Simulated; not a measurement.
**The interstitial F_i (void) in GaN (F-43m) at charge −1**

Aim: the structure, spin and electronic states of F_i (void) in GaN (F-43m) with charge −1. The model is a cell of 54 host atoms with 1 F put in.

Program: an electronic-structure code. Level of theory: plane-wave PAW DFT, r2SCAN; relaxation and single points of a defect supercell at fixed charge in a uniform background. Results are calculated unless marked as measured.

### Step 1. The starting structure

The cell holds 55 atoms: 27 Ga, 27 N and 1 F. Cell: a = 9.542 Å, b = 9.542 Å, c = 9.542 Å, α = 60.0°, β = 60.0°, γ = 60.0°. It derives from GaN (space group F-43m). Nearest the centre at fractional (0.250, 0.250, 0.917): F55 at 0.00 Å, Ga25 at 1.95 Å, Ga7 at 1.95 Å, Ga19 at 1.95 Å, Ga29 at 1.95 Å, N8 at 2.25 Å, N20 at 2.25 Å, N2 at 2.25 Å. The cell carries charge −1.

As a file:

```xyz
55
Lattice="0.0000 6.7473 6.7473 6.7473 0.0000 6.7473 6.7473 6.7473 0.0000" Properties=species:S:1:pos:R:3 pbc="T T T"
Ga    0.0000    0.0000    0.0000
N     1.1245    1.1245    1.1245
Ga    2.2491    2.2491    0.0000
N     3.3736    3.3736    1.1245
Ga    4.4982    4.4982    0.0000
N     5.6227    5.6227    1.1245
Ga    2.2491    0.0000    2.2491
N     3.3736    1.1245    3.3736
Ga    4.4982    2.2491    2.2491
N     5.6227    3.3736    3.3736
Ga    6.7473    4.4982    2.2491
N     7.8718    5.6227    3.3736
Ga    4.4982    0.0000    4.4982
N     5.6227    1.1245    5.6227
Ga    6.7473    2.2491    4.4982
N     7.8718    3.3736    5.6227
Ga    8.9964    4.4982    4.4982
N    10.1209    5.6227    5.6227
Ga    0.0000    2.2491    2.2491
N     1.1245    3.3736    3.3736
Ga    2.2491    4.4982    2.2491
N     3.3736    5.6227    3.3736
Ga    4.4982    6.7473    2.2491
N     5.6227    7.8718    3.3736
Ga    2.2491    2.2491    4.4982
N     3.3736    3.3736    5.6227
Ga    4.4982    4.4982    4.4982
N     5.6227    5.6227    5.6227
Ga    6.7473    6.7473    4.4982
N     7.8718    7.8718    5.6227
Ga    4.4982    2.2491    6.7473
N     5.6227    3.3736    7.8718
Ga    6.7473    4.4982    6.7473
N     7.8718    5.6227    7.8718
Ga    8.9964    6.7473    6.7473
N    10.1209    7.8718    7.8718
Ga    0.0000    4.4982    4.4982
N     1.1245    5.6227    5.6227
Ga    2.2491    6.7473    4.4982
N     3.3736    7.8718    5.6227
Ga    4.4982    8.9964    4.4982
N     5.6227   10.1209    5.6227
Ga    2.2491    4.4982    6.7473
N     3.3736    5.6227    7.8718
Ga    4.4982    6.7473    6.7473
N     5.6227    7.8718    7.8718
Ga    6.7473    8.9964    6.7473
N     7.8718   10.1209    7.8718
Ga    4.4982    4.4982    8.9964
N     5.6227    5.6227   10.1209
Ga    6.7473    6.7473    8.9964
N     7.8718    7.8718   10.1209
Ga    8.9964    8.9964    8.9964
N    10.1209   10.1209   10.1209
F     7.8718    7.8718    3.3736
```

The host's dielectric constants go in as inputs: 6.00 for the electrons alone, 10.56 with the ions, computed on the host (DFPT, PBEsol, on the r2SCAN cell), and a cell off the functional's own equilibrium shifts the ionic part.

The cell's shortest repeat is 9.5 Å.

### Step 2. Geometry, r2SCAN

Each atom starts 0.05 Å or so off its site in a random direction: a symmetric start keeps its symmetry, and would miss off-centre moves and Jahn–Teller distortions. Forces are taken on a 2×2×2 shifted mesh. The cell holds 1 electron more than the neutral one, with a uniform background that keeps it neutral on the whole.

The input, qm1.relax/input.yaml:

```yaml
crystal:
  lattice:
    - [0.0, 6.74729083, 6.74729083]
    - [6.74729083, 0.0, 6.74729083]
    - [6.74729083, 6.74729083, 0.0]
  atoms:
    - { symbol: Ga, position: [0.0, 0.0, 0.0] }
    - { symbol: "N", position: [0.08333333, 0.08333333, 0.08333333] }
    - { symbol: Ga, position: [0.0, 0.0, 0.33333333] }
    - { symbol: "N", position: [0.08333333, 0.08333333, 0.41666667] }
    - { symbol: Ga, position: [0.0, 0.0, 0.66666667] }
    - { symbol: "N", position: [0.08333333, 0.08333333, 0.75] }
    - { symbol: Ga, position: [0.0, 0.33333333, 0.0] }
    - { symbol: "N", position: [0.08333333, 0.41666667, 0.08333333] }
    - { symbol: Ga, position: [0.0, 0.33333333, 0.33333333] }
    - { symbol: "N", position: [0.08333333, 0.41666667, 0.41666667] }
    - { symbol: Ga, position: [0.0, 0.33333333, 0.66666667] }
    - { symbol: "N", position: [0.08333333, 0.41666667, 0.75] }
    - { symbol: Ga, position: [0.0, 0.66666667, 0.0] }
    - { symbol: "N", position: [0.08333333, 0.75, 0.08333333] }
    - { symbol: Ga, position: [0.0, 0.66666667, 0.33333333] }
    - { symbol: "N", position: [0.08333333, 0.75, 0.41666667] }
    - { symbol: Ga, position: [0.0, 0.66666667, 0.66666667] }
    - { symbol: "N", position: [0.08333333, 0.75, 0.75] }
    - { symbol: Ga, position: [0.33333333, 0.0, 0.0] }
    - { symbol: "N", position: [0.41666667, 0.08333333, 0.08333333] }
    - { symbol: Ga, position: [0.33333333, 0.0, 0.33333333] }
    - { symbol: "N", position: [0.41666667, 0.08333333, 0.41666667] }
    - { symbol: Ga, position: [0.33333333, 0.0, 0.66666667] }
    - { symbol: "N", position: [0.41666667, 0.08333333, 0.75] }
    - { symbol: Ga, position: [0.33333333, 0.33333333, 0.0] }
    - { symbol: "N", position: [0.41666667, 0.41666667, 0.08333333] }
    - { symbol: Ga, position: [0.33333333, 0.33333333, 0.33333333] }
    - { symbol: "N", position: [0.41666667, 0.41666667, 0.41666667] }
    - { symbol: Ga, position: [0.33333333, 0.33333333, 0.66666667] }
    - { symbol: "N", position: [0.41666667, 0.41666667, 0.75] }
    - { symbol: Ga, position: [0.33333333, 0.66666667, 0.0] }
    - { symbol: "N", position: [0.41666667, 0.75, 0.08333333] }
    - { symbol: Ga, position: [0.33333333, 0.66666667, 0.33333333] }
    - { symbol: "N", position: [0.41666667, 0.75, 0.41666667] }
    - { symbol: Ga, position: [0.33333333, 0.66666667, 0.66666667] }
    - { symbol: "N", position: [0.41666667, 0.75, 0.75] }
    - { symbol: Ga, position: [0.66666667, 0.0, 0.0] }
    - { symbol: "N", position: [0.75, 0.08333333, 0.08333333] }
    - { symbol: Ga, position: [0.66666667, 0.0, 0.33333333] }
    - { symbol: "N", position: [0.75, 0.08333333, 0.41666667] }
    - { symbol: Ga, position: [0.66666667, 0.0, 0.66666667] }
    - { symbol: "N", position: [0.75, 0.08333333, 0.75] }
    - { symbol: Ga, position: [0.66666667, 0.33333333, 0.0] }
    - { symbol: "N", position: [0.75, 0.41666667, 0.08333333] }
    - { symbol: Ga, position: [0.66666667, 0.33333333, 0.33333333] }
    - { symbol: "N", position: [0.75, 0.41666667, 0.41666667] }
    - { symbol: Ga, position: [0.66666667, 0.33333333, 0.66666667] }
    - { symbol: "N", position: [0.75, 0.41666667, 0.75] }
    - { symbol: Ga, position: [0.66666667, 0.66666667, 0.0] }
    - { symbol: "N", position: [0.75, 0.75, 0.08333333] }
    - { symbol: Ga, position: [0.66666667, 0.66666667, 0.33333333] }
    - { symbol: "N", position: [0.75, 0.75, 0.41666667] }
    - { symbol: Ga, position: [0.66666667, 0.66666667, 0.66666667] }
    - { symbol: "N", position: [0.75, 0.75, 0.75] }
    - { symbol: F, position: [0.25, 0.25, 0.916667] }
  host:
    repeats: [3, 3, 3]
    atoms:
      - { symbol: Ga, position: [0.0, 0.0, 0.0] }
      - { symbol: "N", position: [0.25, 0.25, 0.25] }
total_charge: -1
basis:
  ecutwfc: 500
  xc_grid: 2
hamiltonian:
  xc: r2scan
  pseudopotentials: { kind: paw, paw: { folder: soft_1 } }
kpoints:
  mp_grid: { grid: [2, 2, 2], shift: [0.5, 0.5, 0.5] }
scf:
  occupations: { method: fixed }
  max_iter: 80
output:
  forces: true
  charged_corrections:
    epsilon: 6.0
    static_epsilon: 10.56
    defect_position: [0.25, 0.25, 0.916667]
relax:
  f_tol: 0.02
  max_steps: 80
  random_displacement: { amplitude: 0.05, seed: 8333 }
checkpoint:
  write: "../qm1.relax.run"
  compress: false
  write_wavefunctions: true
  write_every: 100000
```

Run with:

```console
dft run input.yaml --threads 4 --pin off --max-ram 7536MiB --backend cpu --events-out ev --progress --plain --runs-dir out
```

Numbers of over 12 decimals in the logs are rounded to 6 here.

The program printed:

```text
[... repeated set-up lines and file paths are left out, and long positions are rounded to six places ...]
Engine: dft, aarch64-unknown-linux-gnu
Pseudopotentials: kind: paw
Pseudopotential: Ga, paw, valence charge 13, recommended cutoff 500 eV (meta_gga), soft_1/Ga.paw
Pseudopotential: N, paw, valence charge 5, recommended cutoff 500 eV (meta_gga), soft_1/N.paw
Pseudopotential: F, paw, valence charge 7, recommended cutoff 500 eV (meta_gga), soft_1/F.paw
Functional definition: r2SCAN
  parameter k0 = 0.174
  parameter k1 = 0.065
  parameter a1 = 4.9479
  exchange = r2scan_x(k0 = k0, k1 = k1, a1 = a1)
  correlation = r2scan_c
Crystal: 55 atoms, lattice volume = 614.353 Å³
Basis set: ecut = 500 eV, 15593 PW (Γ), exchange–correlation on 144×144×144 points (8 copies of the dense FFT grid, shifted against one another)
Bands: 302, of which v1, the nominal top of the filled ones, is band 247 counted from 1 (246 counted from 0)
Symmetry: 1 space group operations
k-points: 4 of 8 (time reversal used)
Non-local potential: Ga, projectors of the file, l = 0: 2, l = 1: 2, l = 2: 3, l = 3: 1
Non-local potential: N, projectors of the file, l = 0: 2, l = 1: 2, l = 2: 1
Non-local potential: F, projectors of the file, l = 0: 2, l = 1: 2, l = 2: 1
PAW form: soft (Blöchl's): semilocal exchange-correlation on the pseudo side does not see the compensation charge
PAW frozen core: Ga, regenerated for the run's functional (the file was generated under x = pbe(κ = 0.804, μ = 0.219515), c = pbe(β = 0.066725))
PAW frozen core: N, regenerated for the run's functional (the file was generated under x = pbe(κ = 0.804, μ = 0.219515), c = pbe(β = 0.066725))
PAW frozen core: F, regenerated for the run's functional (the file was generated under x = pbe(κ = 0.804, μ = 0.219515), c = pbe(β = 0.066725))
PAW one-centre angular grid: Ga, 590 points (default); XC on 160 Gauss nodes
PAW one-centre angular grid: N, 302 points (default); XC on 160 Gauss nodes
PAW one-centre angular grid: F, 302 points (default); XC on 160 Gauss nodes
Initial density: superposition of atomic densities (chi_scale 0.1, normalization cell, long waves kept (reshape's long-wave potential 0.70 eV rms))
Initial wavefunctions: pseudopotential atomic-orbital guess
Functional: x = r2scan, c = r2scan; τ floored in thin density (d = 2e-4 eV/Å³)
SCF iter   1: F=—  HF=-113584.356485 eV  |F-HF|=—  |Δ(HF+E_count)|=         —  Δρ=2.01e-1  dr2=3.80e2  dr2_τ=1.43e1  ethr=3.10e-3  ⟨swp⟩=4.5  Hψ=3255  notcnv=0  defer=210
preconditioner: auto → Resta (q_TF=auto, 2.631 Å⁻¹)  ε∞=4.5  [insulator: Δε(μ)=0.080 eV  Ē_g=17.696 eV  n_scr=168 (ndim 8)  ℏωp=33.3 eV  f_vac=0.000  ε∞_Penn≈4.5]
SCF iter   2: F=—  HF=-113571.522840 eV  |F-HF|=—  |Δ(HF+E_count)|=    1.28e1  Δρ=1.25e-1  dr2=5.83e1  dr2_τ=9.05e0  ethr=3.10e-3  ⟨swp⟩=4.0  Hψ=4071  notcnv=0  defer=211
SCF iter   3: F=—  HF=-113558.742184 eV  |F-HF|=—  |Δ(HF+E_count)|=    1.28e1  Δρ=6.08e-2  dr2=1.62e1  dr2_τ=5.51e-1  ethr=3.10e-3  ⟨swp⟩=3.0  Hψ=3318  notcnv=0  defer=208
SCF iter   4: F=—  HF=-113555.876861 eV  |F-HF|=—  |Δ(HF+E_count)|=    2.87e0  Δρ=1.94e-2  dr2=1.29e0  dr2_τ=9.92e-2  ethr=3.10e-3  ⟨swp⟩=3.0  Hψ=2564  notcnv=0  defer=209
SCF iter   5: F=—  HF=-113555.760525 eV  |F-HF|=—  |Δ(HF+E_count)|=   1.16e-1  Δρ=5.54e-3  dr2=2.13e-1  dr2_τ=2.04e-2  ethr=2.61e-4  ⟨swp⟩=2.0  Hψ=2317  notcnv=0  defer=211
SCF iter   6: F=—  HF=-113555.708613 eV  |F-HF|=—  |Δ(HF+E_count)|=   5.19e-2  Δρ=1.51e-3  dr2=1.62e-2  dr2_τ=9.31e-4  ethr=4.31e-5  ⟨swp⟩=3.0  Hψ=2012  notcnv=0  defer=212
SCF iter   7: F=—  HF=-113555.711387 eV  |F-HF|=—  |Δ(HF+E_count)|=   2.77e-3  Δρ=1.27e-3  dr2=9.81e-3  dr2_τ=4.13e-4  ethr=3.27e-6  ⟨swp⟩=2.0  Hψ=2005  notcnv=0  defer=212
SCF iter   8: F=—  HF=-113555.708774 eV  |F-HF|=—  |Δ(HF+E_count)|=   2.61e-3  Δρ=3.68e-4  dr2=9.09e-4  dr2_τ=5.31e-5  ethr=1.99e-6  ⟨swp⟩=2.0  Hψ=2204  notcnv=0  defer=212
SCF iter   9: F=—  HF=-113555.708518 eV  |F-HF|=—  |Δ(HF+E_count)|=   2.56e-4  Δρ=1.12e-4  dr2=1.01e-4  dr2_τ=5.48e-6  ethr=1.84e-7  ⟨swp⟩=2.0  Hψ=1997  notcnv=0  defer=212
SCF iter  10: F=-113555.708501 eV  HF=-113555.708506 eV  |F-HF|=5.17e-6  |Δ(HF+E_count)|=   1.22e-5  Δρ=4.04e-5  dr2=9.62e-6  dr2_τ=1.82e-6  ethr=2.02e-9  ⟨swp⟩=3.0  Hψ=4225  notcnv=0
SCF 1 converged in 10 iterations: F = -113555.708501 eV  dr2 = 9.62e-6
  greatest PAW one-centre occupation: 0.996 electrons in one spin orbital (limit 2), on the Ga atom at site 6 (counted from 0), in its partial waves of l = 2
relax step   1: F+E_penalty+E_count = -113555.70850072 eV  Δ(F+E_penalty+E_count) = +0.000e0 eV  max|allowed force component| = 3.940e0 eV/Å  Δτ_max = 0.0000 Å  (10 SCF iters, dr2 threshold 1.00e-5 eV, accepted)
[... the SCF cycles and remarks between the steps are left out from here to the last step ...]
relax step   2: F+E_penalty+E_count = -113557.60663802 eV  Δ(F+E_penalty+E_count) = -1.898e0 eV  max|allowed force component| = 1.319e0 eV/Å  Δτ_max = 0.1176 Å  (6 SCF iters, dr2 threshold 1.00e-4 eV, accepted)
relax step   3: F+E_penalty+E_count = -113558.02871567 eV  Δ(F+E_penalty+E_count) = -4.221e-1 eV  max|allowed force component| = 1.010e-1 eV/Å  Δτ_max = 0.0554 Å  (6 SCF iters, dr2 threshold 1.00e-4 eV, accepted)
relax step   4: F+E_penalty+E_count = -113558.03089961 eV  Δ(F+E_penalty+E_count) = -2.184e-3 eV  max|allowed force component| = 8.776e-3 eV/Å  Δτ_max = 0.0068 Å  (6 SCF iters, dr2 threshold 6.38e-7 eV, accepted)
iter 1 solved again at ethr=2.04e-11 eV; its pass at ethr=3.10e-3 eV (dr2=1.01e-7 eV) is discarded
SCF iter   1: F=—  HF=-113558.030900 eV  |F-HF|=—  |Δ(HF+E_count)|=         —  Δρ=4.26e-6  dr2=1.01e-7  dr2_τ=4.66e-9  ethr=2.04e-11  ⟨swp⟩=1.0  Hψ=3064  notcnv=0  defer=197
SCF iter   2: F=-113558.030900 eV  HF=-113558.030900 eV  |F-HF|=3.84e-9  |Δ(HF+E_count)|=   1.87e-8  Δρ=2.13e-6  dr2=3.49e-8  dr2_τ=1.24e-9  ethr=2.02e-11  ⟨swp⟩=2.0  Hψ=3847  notcnv=0
SCF 5 converged in 2 iterations: F = -113558.030900 eV  dr2 = 3.49e-8
relax step   5: F+E_penalty+E_count = -113558.03089968 eV  Δ(F+E_penalty+E_count) = -6.394e-8 eV  max|allowed force component| = 8.782e-3 eV/Å  Δτ_max = 0.0000 Å  (2 SCF iters, accepted)
NSCF: frozen V_eff on 4 k-points
the band table was solved once a step of the walk had ended and its energy, with any forces and stress, was formed, with the checks that follow a solve (4694 applications of the Hamiltonian). They found nothing against the state; [...]
iter 1 solved again at ethr=7.07e-12 eV; its pass at ethr=3.10e-3 eV (dr2=3.49e-8 eV) is discarded
SCF iter   1: F=—  HF=-113558.030900 eV  |F-HF|=—  |Δ(HF+E_count)|=         —  Δρ=2.14e-6  dr2=3.50e-8  dr2_τ=1.24e-9  ethr=7.07e-12  ⟨swp⟩=1.0  Hψ=3364  notcnv=0
SCF iter   2: F=-113558.030900 eV  HF=-113558.030900 eV  |F-HF|=2.42e-9  |Δ(HF+E_count)|=   6.84e-9  Δρ=1.45e-6  dr2=1.59e-8  dr2_τ=4.17e-10  ethr=7.07e-12  ⟨swp⟩=3.0  Hψ=3130  notcnv=0
SCF 6 converged in 2 iterations: F = -113558.030900 eV  dr2 = 1.59e-8
NSCF: frozen V_eff on 4 k-points
the band table was solved once a step of the walk had ended and its energy, with any forces and stress, was formed, with the checks that follow a solve (3586 applications of the Hamiltonian). They found nothing against the state; [...]
SCF converged after 2 iterations
Free energy (F): -113558.030900 eV
Harris-Foulkes:  -113558.030900 eV  (|F-HF|=2.42e-9)
Internal energy: -113558.030900 eV  (E = F + TS)
E sigma→0 (E₀):  -113558.030900 eV
Fermi energy:    9.569808 eV
--- Per-component energies (eV) ---
  E_band       = -353.808307
  E_kinetic    = 6724.248195
  E_local      = -38643.814223  (includes V_loc(G=0)·N_el)
  E_nonlocal   = -1338.017973
  E_hartree    = 24448.967489
  E_xc         = -3218.656616
  E_vxc        = -3912.132738  (∫ρ·V_xc dr)
  E_paw        = -58034.566867  (= ΣΔE_a)
  E_vpaw       = -12296.707420  (= ΣTr[D̂ρ^β])
  E_aug_tail   = 0.000761  (compensation charges beyond the density's cutoff)
  E_vtau       = 214.678960  (kinetic-family band-sum trace: ∫τ·v_τ [+ j·A + Jᵃ·Aᵃ] dr)
  E_ewald      = -43477.729259
  E_core_change = -18.462405  (= ΣΔE_core)
  E_smearing   = -0.000000  (= −TS)
  E_closure    = -0.000000  (closes the sum)
  E_deformation_potential = -18.233650  (in the stress; not in F)
  Σ components = -113558.030900   (vs F -113558.030900, Δ=0.00e0)
--- Forces (eV/Å), atoms counted from 1 ---
  atom   1  Ga    -0.00061401    -0.00045942    -0.00111466
  atom   2  N      0.00093026     0.00033163     0.00713758
  [... 4 atoms left out ...]
  atom   7  Ga     0.00845941    -0.00827180    -0.00868753
  atom   8  N     -0.00563322    -0.00018661     0.00039469
  [... 3 atoms left out ...]
  atom  12  N      0.00025376     0.00631757     0.00034279
  [... 6 atoms left out ...]
  atom  19  Ga    -0.00814722     0.00875348    -0.00817305
  atom  20  N      0.00032149    -0.00565974     0.00040409
  [... 4 atoms left out ...]
  atom  25  Ga     0.00726829     0.00769942     0.00730418
  [... 3 atoms left out ...]
  atom  29  Ga    -0.00752618    -0.00758441     0.00748391
  atom  30  N      0.00003081     0.00030349    -0.00516557
  [... 24 atoms left out ...]
  atom  55  F      0.00060165    -0.00164509     0.00165971
  max |Σ_I F_I| component: 4.49e-3 eV/Å
--- Charged-cell corrections in eV (Makov–Payne, q = -1.000 e, ε = 10.560) ---
  F (periodic)     = -113558.030900  (uncorrected; the corrections below are reported, never added to it)
  E_corr1          = +0.231646  (monopole, q²α_M/2εL)
  F Makov-Payne    = -113557.799254  (F + E_corr1; no measured alignment; for a localised charge, not one spread in a band: unchecked)
  no potential alignment in this run, which stands beside a crystal: run the host's input off dft write-host-input, and read the two finished runs by dft place-levels (neither reads a slab, a wire or a sheet, whose cell leaves a vacuum)
--- Band table (eV) ---
  k-point 0: bands = ["-16.4596", "-7.1314", "-6.6746", "-6.4970", [... 294 left out ...] "19.2401", "20.1237", "20.3077", "20.3078"]
  k-point 1: bands = ["-16.4596", "-6.9657", "-6.7967", "-6.6611", [... 294 left out ...] "19.2220", "19.3897", "19.8172", "19.8213"]
  [... further k-points left out ...]
--- Relaxed structure (5 steps of the walk, 5 accepted, 0 SCFs on fresh bases) ---
  F+E_penalty+E_count = -113558.03089968 eV   max|allowed force component| = 8.782e-3 eV/Å
  atoms:
    - { symbol: Ga, position: [-0.000379, -0.001556, 0.000644] }
    - { symbol: N, position: [0.076172, 0.074976, 0.090834] }
    [... 4 atoms left out ...]
    - { symbol: Ga, position: [0.000217, 0.333004, -0.000198] }
    - { symbol: N, position: [0.076170, 0.424036, 0.090837] }
    [... 3 atoms left out ...]
    - { symbol: N, position: [0.076177, 0.424041, 0.741786] }
    [... 6 atoms left out ...]
    - { symbol: Ga, position: [0.334199, -0.000989, -0.000197] }
    - { symbol: N, position: [0.425230, 0.074976, 0.090843] }
    [... 4 atoms left out ...]
    - { symbol: Ga, position: [0.334189, 0.333003, -0.000197] }
    [... 3 atoms left out ...]
    - { symbol: Ga, position: [0.334198, 0.333016, 0.665812] }
    - { symbol: N, position: [0.425215, 0.424046, 0.741786] }
    [... 24 atoms left out ...]
    - { symbol: F, position: [0.250713, 0.249482, 0.916326] }
```

Elapsed: 4.6 min, on 4 threads of Arm Neoverse V2, shared host; peak memory 5.3 GiB.

Step by step:

```
step  energy less that of the first step (eV)  largest force component (eV/Å)
   1                                   0.0000                          3.9402
   2                                  -1.8981                          1.3186
   3                                  -2.3202                          0.1010
   4                                  -2.3224                          0.0088
   5                                  -2.3224                          0.0088
```

The atoms that moved most (Å, from the sites as typed, ahead of the random displacement, the mean shift of all atoms taken out):

| atom | dx | dy | dz | length |
| --- | --- | --- | --- | --- |
| N20 | 0.000 | 0.106 | 0.000 | 0.106 |
| N2 | 0.000 | 0.000 | -0.106 | 0.106 |
| N24 | -0.106 | 0.000 | 0.000 | 0.106 |
| N30 | 0.000 | 0.000 | 0.106 | 0.106 |
| N8 | 0.106 | 0.000 | 0.000 | 0.106 |
| N12 | 0.000 | -0.106 | 0.000 | 0.106 |
| Ga37 | 0.000 | 0.015 | 0.000 | 0.015 |
| Ga1 | 0.000 | 0.000 | -0.014 | 0.014 |

The largest force component ends at 0.0088 eV/Å, within the tolerance of 0.02 eV/Å. The energy fell by 2.32 eV, counted from the randomly displaced start.

Neighbours of F55 at the end:

```
atom  distance (Å)
Ga19         1.951
Ga25         1.951
 Ga7         1.952
Ga29         1.952
 N20         2.355
 N24         2.355
  N2         2.355
  N8         2.355
 N30         2.355
 N12         2.355
```

[end of part 1 of 2]

[Logs are printed without paths, hosts, clocks, repeated set-up lines and the standing remarks that a program may print on its own settings, such as how far it seeks lower states.]

[Hosts, paths, dates, database ids (printed as entryN), source tags and the programs' standing remarks are cut or masked in the printed files.]

[A defect's name tells the site on which it was built; relaxed atoms can leave that site.]

[For some hosts the program warned that the k-mesh of the response run may be too coarse for force constants and the static dielectric constant; such warnings are not shown here.]
